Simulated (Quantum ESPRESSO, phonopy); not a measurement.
# Ti: zero-point energy against volume, fitted and tested on a withheld row

System: Ti, 2 Ti in the cell, space group P6_3/mmc. From the study “Ti (P6_3/mmc): phonons against volume”.

Method: DFT PBEsol, scalar-relativistic, plane waves, GBRV ultrasoft pseudopotentials (Quantum ESPRESSO 7.5). Settings shared by all rows: cutoff 40 Ry. The q-mesh is coarse, and the expansion can converge slowly with it.

The table, with one value held back:

```csv
volume (Å³/atom),zero-point energy (meV/atom)
16.21,35.790
16.461,35.145
16.712,?
16.962,33.830
17.213,33.180
17.547,32.315
```

**Question.** Fit the rows given and predict the zero-point energy at volume = 16.712 Å³/atom.

**Law.** The zero-point energy is half the sum of ħω, so with a mean Grüneisen parameter its logarithm is a straight line in u = ln(V/16.962). In symbols, ln E_zp = c0 + c1 u, with zero-point energy in meV/atom.

**Fit.** Least squares on 5 rows: the means are -0.0053466 for u and 3.52718 for ln E_zp; the sums about the means are Sxx = 0.00417779 and Sxy = -0.0053836. So c1 = Sxy/Sxx = -1.28862 and c0 = 3.52718 − c1 × (-0.0053466) = 3.52029.

```
volume (Å³/atom)          u  ln E_zp  computed      fit  computed − fit
           16.21  -0.045347   3.5777    35.790  35.8278         -0.0378
          16.461  -0.029982   3.5595    35.145  35.1254          0.0196
          16.962          0   3.5213    33.830  33.7942          0.0358
          17.213   0.014689   3.5019    33.180  33.1606          0.0194
          17.547   0.033907   3.4755    32.315  32.3494         -0.0344
```

The slope gives a mean γ = −c1 = 1.29, weighted by frequency.

**Prediction.** At volume = 16.712 Å³/atom, u = -0.014849, the fit gives ln E_zp = 3.5394, so the law predicts 34.4471 meV/atom. The computed value is 34.495 meV/atom, 0.0479 above the prediction (0.1 % of it). The row lies between fitted rows, so this is an interpolation.

Wall times in the study that this comes from, which may hold more runs than are used here (Quantum ESPRESSO's pw.x, PBEsol, Ti, cutoff 40 Ry), all on 8 MPI ranks of Arm Neoverse V2, shared host:

| run | atoms | k-mesh | supercell | runs | wall time |
| --- | --- | --- | --- | --- | --- |
| SCF | 2 | 9×9×4 | – | 1 | 2.1 s |
| cell relaxation | 2 | 15×15×8 | – | 1 | 37 s |
| SCF | 2 | 16×16×8 | – | 6 | 6.7 to 7.4 s each |
| SCF | 16 in the unit cell | 6×6×4 | 2×2×2 | 5 | 20 to 30 min each |
| cell relaxation | 2 | 16×16×8 | – | 5 | 21 to 27 s each |
| SCF | 16 in the unit cell | 7×7×4 | 2×2×2 | 1 | 26 min |

[Logs are printed without paths, hosts, clocks, repeated set-up lines and the standing remarks that a program may print on its own settings, such as how far it seeks lower states.]

[Hosts, paths, dates, database ids (printed as entryN), source tags and the programs' standing remarks are cut or masked in the printed files.]

[A step with changed settings may run another functional than the one named; its input shows which.]
